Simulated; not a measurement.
# NaCl (Fm-3m): phonons and vibrational spectra, part 2 of 2

Wanted: phonon frequencies of NaCl (Fm-3m) and what follows from them.

DFT PBEsol, scalar-relativistic, plane waves, PAW.

So far. Step 3 (Tight relaxation): The forces vanish by symmetry and the pressure is 0.002 GPa, within the tolerances set. The cell now holds 21.97 Å³/atom. The relaxed cell has a = 5.602 Å (conventional setting).

The database entry behind the starting cell differs from later determinations by our own check (an axis about 0.4 % short against later determinations), so it need not match the best structure at ambient conditions.

## 4. Zone-centre response

The zone centre is the only wavevector solved here; it holds the modes that light can see, as far as symmetry allows. The response to a homogeneous field gives the Born charges and the dielectric tensor.

input.yaml reads:

```yaml
crystal:
  lattice:
    - [0.0, 2.8009764335, 2.8009764335]
    - [2.8009764335, 0.0, 2.8009764335]
    - [2.8009764335, 2.8009764335, 0.0]
  atoms:
    - { symbol: Na, position: [0.0, 0.0, 0.0] }
    - { symbol: Cl, position: [0.5, 0.5, 0.5] }
kpoints:
  mp_grid: { grid: [6, 6, 6] }
hamiltonian:
  xc: pbesol
scf:
  occupations: { method: fixed }
output:
  eigenvalues: true
phonons:
  method: dfpt
  dielectric: true
  rigid_motions: translations
```

Run with:

```bash
> dft run input.yaml --threads 4 --pin off --max-ram 15360MiB --backend cpu --events-out ev --progress --plain --runs-dir out
```

Numbers of over 12 decimals in the logs are rounded to 6 here.

The log of the run:

```text
[...]
Crystal: 2 atoms, lattice volume = 43.950 Å³
Basis set: ecut = 420 eV, 869 PW (Γ), exchange–correlation on 54×54×54 points (8 copies of the dense FFT grid, shifted against one another)
Bands: 12, of which v1, the nominal top of the filled ones, is band 8 counted from 1 (7 counted from 0)
Symmetry: 48 space group operations
k-points: 30 of 216 (irreducible under 8 space group operations, time reversal used)
[...]
SCF iter   1: F=—  HF=-2540.289527 eV  |F-HF|=—  |Δ(HF+E_count)|=         —  Δρ=2.89e-3  dr2=3.87e-3  ethr=1.77e-3  ⟨swp⟩=5.0  Hψ=1827  notcnv=0  defer=49
[...]
SCF iter   8: F=-2540.286632 eV  HF=-2540.286632 eV  |F-HF|=1.36e-12  |Δ(HF+E_count)|=  4.59e-11  Δρ=6.98e-8  dr2=3.76e-12  ethr=1.00e-12  ⟨swp⟩=7.1  Hψ=2007  notcnv=0
SCF 1 converged in 8 iterations: F = -2540.286632 eV  dr2 = 3.76e-12
[...]
NSCF: frozen V_eff on 2 k-points
DFPT response loops at Γ: preconditioner auto → none (the input reference at scf.mixing.eps_inf says where Resta's filter doesn't serve); β = 0.50; Broyden in place of MSR1
── the response to a field inside a basis, on 6×6×6 k-points: an SCF that follows is theirs, and a resumed run solves both again ──
Bands: 9, of which v1, the nominal top of the filled ones, is band 8 counted from 1 (7 counted from 0)
k-points: 28 of 216 (irreducible under 12 space group operations)
[...]
Eigensolver: Dense (28 Hₖ)
SCF iter   1: F=—  HF=-2540.285291 eV  |F-HF|=—  |Δ(HF+E_count)|=         —  Δρ=7.52e-5  dr2=3.54e-7  ethr=1.00e-1
[...]
SCF iter   2: F=-2540.285293 eV  HF=-2540.285292 eV  |F-HF|=3.93e-7  |Δ(HF+E_count)|=   1.07e-6  Δρ=3.56e-5  dr2=7.50e-8  ethr=2.21e-9
SCF 1 converged in 2 iterations: F = -2540.285293 eV  dr2 = 7.50e-8
[...]
SCF converged after 8 iterations
Free energy (F): -2540.286632 eV
[...]
Internal energy: -2540.286632 eV  (E = F + TS)
E sigma→0 (E₀):  -2540.286632 eV
Fermi energy:    1.203534 eV
[...]
--- Band table (eV; the first three rows and the last of 30) ---
  k-point 0: bands = [... 4 lower, -11.4845, 1.2035, 1.2035, 1.2035, 6.2142, 12.1177, 12.1177, 12.1177]
  k-point 1: bands = [... 4 lower, -11.3977, 0.5654, 1.1299, 1.1299, 7.0489, 11.3389, 12.4081, 12.4081]
  k-point 2: bands = [... 4 lower, -11.2160, -0.4133, 0.9899, 0.9899, 8.1280, 11.2087, 12.2433, 12.2433]
  k-point 29: bands = [... 4 lower, -11.0568, -0.3170, 0.2382, 0.4482, 9.5423, 9.8978, 11.6007, 13.1982]
--- Phonons (Γ-DFPT): 2 representative perturbations + reference, on 30 of 216 k-points (Σ response iterations 6) ---
  k mesh reduced under 8 symmetry operations, with k and −k counted as one. Each operation leaves every solved perturbation unchanged. A smaller set is not considered because the run solves the response to a homogeneous field
  ASR residual: 5.158e-5 → 0.000e0 eV/Å²; symmetrization residual: 7.622e-7 eV/Å²
  ASR residual per site (eV/Å²): 3.15e-5 5.16e-5
  Γ frequencies (cm⁻¹): 0.00 0.00 0.00 166.37 166.37 166.37
  ε∞ (high-frequency dielectric tensor):
        2.566316    -0.000000    -0.000000
       -0.000000     2.566316     0.000000
       -0.000000     0.000000     2.566316
  ε⁰ (static dielectric tensor: ions relaxed, cell fixed):
        6.023302    -0.000000    -0.000000
       -0.000000     6.023302     0.000000
       -0.000000     0.000000     6.023302
  ε⁰ − ε∞ (ionic part):
        3.456985    -0.000000    -0.000000
       -0.000000     3.456985     0.000000
       -0.000000     0.000000     3.456985
  softest optical mode at Γ: 166.37 cm⁻¹; the repairs (sum rule, projections) moved no ω² at Γ by more than (0.67 cm⁻¹)²
  Born effective charges Z* (e; rows j = field, columns β = displacement):
    site 0:
         1.09173   -0.00000   -0.00000
         0.00000    1.09173    0.00000
         0.00000    0.00000    1.09173
    site 1:
        -1.09173    0.00000    0.00000
        -0.00000   -1.09173   -0.00000
        -0.00000   -0.00000   -1.09173
  Z* charge neutrality: 6.157e-5 e pre-enforcement
  solved inside a basis spanned on kpoints, on 6×6×6 k-points, its susceptibility summed on 10×10×10: ε∞ is read to err by 4.8e-3, Z* by 9.4e-3 e (field_mesh: kpoints solves on kpoints); Z* is corrected for what the basis lacks
  optical modes at Γ without the LO–TO term, one row a degenerate level:
      ω (cm⁻¹)  modes    IR ((D/Å)²/amu)
        166.37      3             5.9153
  optical modes at Γ + LO–TO along q̂ = [1.0000, 0.0000, 0.0000]:
      ω (cm⁻¹)  modes    IR ((D/Å)²/amu)
        166.37      2             3.9435
        254.88      1             1.9718
  optical modes at Γ + LO–TO along q̂ = [0.0000, 1.0000, 0.0000]:
      ω (cm⁻¹)  modes    IR ((D/Å)²/amu)
        166.37      2             3.9435
        254.88      1             1.9718
  optical modes at Γ + LO–TO along q̂ = [0.0000, 0.0000, 1.0000]:
      ω (cm⁻¹)  modes    IR ((D/Å)²/amu)
        166.37      2             3.9435
        254.88      1             1.9718
```

It took 5 s on 4 threads of Arm Neoverse V2, shared host; peak memory 0.35 GiB.

Reading the cycles: dr2 is the Hartree energy of the density residual (eV), the measure of convergence; HF is the Harris–Foulkes estimate of the energy, which meets the free energy F at convergence.

Numbers from this step:

| Quantity | Value |
| --- | --- |
| sum-rule residual before enforcement | 5.16e-5 eV/Å² |
| miss of the charge sum rule | 6.16e-5 e |
| estimated error of the dielectric tensor | 0.004801 |
| estimated error of the Born charges | 0.009373 e |
| point group | m-3m |
| highest optical mode at the zone centre (no LO-TO term) | 166.4 cm⁻¹ |
| lowest optical zone-centre mode | 166.4 cm⁻¹ |
| mean high-frequency dielectric constant | 2.566 |
| largest Born charge (third of the trace) | 1.092 e |
| mean static dielectric constant | 6.023 |
| top of the zone-centre spectrum with the field | 254.9 cm⁻¹ |

Without the LO-TO term. Patterns of degenerate modes are one choice out of their space. The modes at Γ (shares of kinetic energy by element, %):

```tsv
mode	frequency (cm⁻¹)	symmetry	Na %	Cl %
1	0.0	acoustic	39	61
2	0.0	acoustic	39	61
3	0.0	acoustic	39	61
4	166.4	T1u	61	39
5	166.4	T1u	61	39
6	166.4	T1u	61	39
```

Displacements in mode 6 (166.4 cm⁻¹), the largest set to 1:
```
Na1  0.00  1.00  0.00
Cl2  0.00 -0.65  0.00
```

Optical modes at the zone centre, without and with the macroscopic field of the longitudinal modes; each column is sorted by frequency, so a row need not hold one and the same mode. Modes with and without the field, by row:

```tsv
rank among optical modes	no field (cm⁻¹)	q along (1, 0, 0) (cm⁻¹)
1	166.4	166.4
2	166.4	166.4
3	166.4	254.9
```

Born charge (rows field, columns displacement) (e), principal values of the symmetric part by kind of site:

```tsv
atom	atoms with these values	low	middle	high	mean
Na1	1	1.09	1.09	1.09	1.09
Cl2	1	-1.09	-1.09	-1.09	-1.09
```

In full for Na1:

```
1.09 0.00 0.00
0.00 1.09 0.00
0.00 0.00 1.09
```

High-frequency dielectric tensor:

```
2.57 0.00 0.00
0.00 2.57 0.00
0.00 0.00 2.57
```

Static dielectric tensor (ions relaxed, fixed cell):

```
6.02 0.00 0.00
0.00 6.02 0.00
0.00 0.00 6.02
```

Transverse modes. Infrared lines, with heights relative to the strongest:

```tsv
position (cm⁻¹)	label	relative intensity
166	T1u	100
```

Before it was imposed, the acoustic sum rule was missed by 5.2e-5 eV/Å² and the charge sum rule by 6.2e-5 e. Small misses are needed for a sound result but don't prove that mesh and cutoff are converged. The lowest optical mode is real, 166 cm⁻¹.

## 5. Summary of results

* space group after relaxation (within 0.01 Å): Fm-3m
* volume per atom: 22.0 Å³
* gap on the k-mesh: 5.01 eV
* highest optical mode at the zone centre (no LO-TO term): 166 cm⁻¹
* top of the zone-centre spectrum with the field: 255 cm⁻¹
* lowest optical zone-centre mode: 166 cm⁻¹
* mean high-frequency dielectric constant: 2.57
* mean static dielectric constant: 6.02
* largest Born charge (third of the trace): 1.09 e
* imaginary modes at Γ (the only wavevector solved): none

**Reading.** The structure is stable against zone-centre distortions, since no mode there is imaginary; other wavevectors were not solved, so zone-boundary instabilities are untested. Without the field, the optical modes at Γ form one degenerate level at 166 cm⁻¹. No dispersion was computed. With the macroscopic field of the longitudinal modes the top of the zone-centre spectrum lies at 255 cm⁻¹, against 166 cm⁻¹ without it. Lattice motion raises the mean dielectric constant from 2.566 to 6.023. The strongest infrared line is at 166 cm⁻¹. These are harmonic frequencies at zero temperature: anharmonic shifts, linewidths and thermal expansion are left out.

[Logs are printed without paths, hosts, clocks, repeated set-up lines and the standing remarks that a program may print on its own settings, such as how far it seeks lower states.]

[Hosts, paths, dates, database ids (printed as entryN), source tags and the programs' standing remarks are cut or masked in the printed files.]
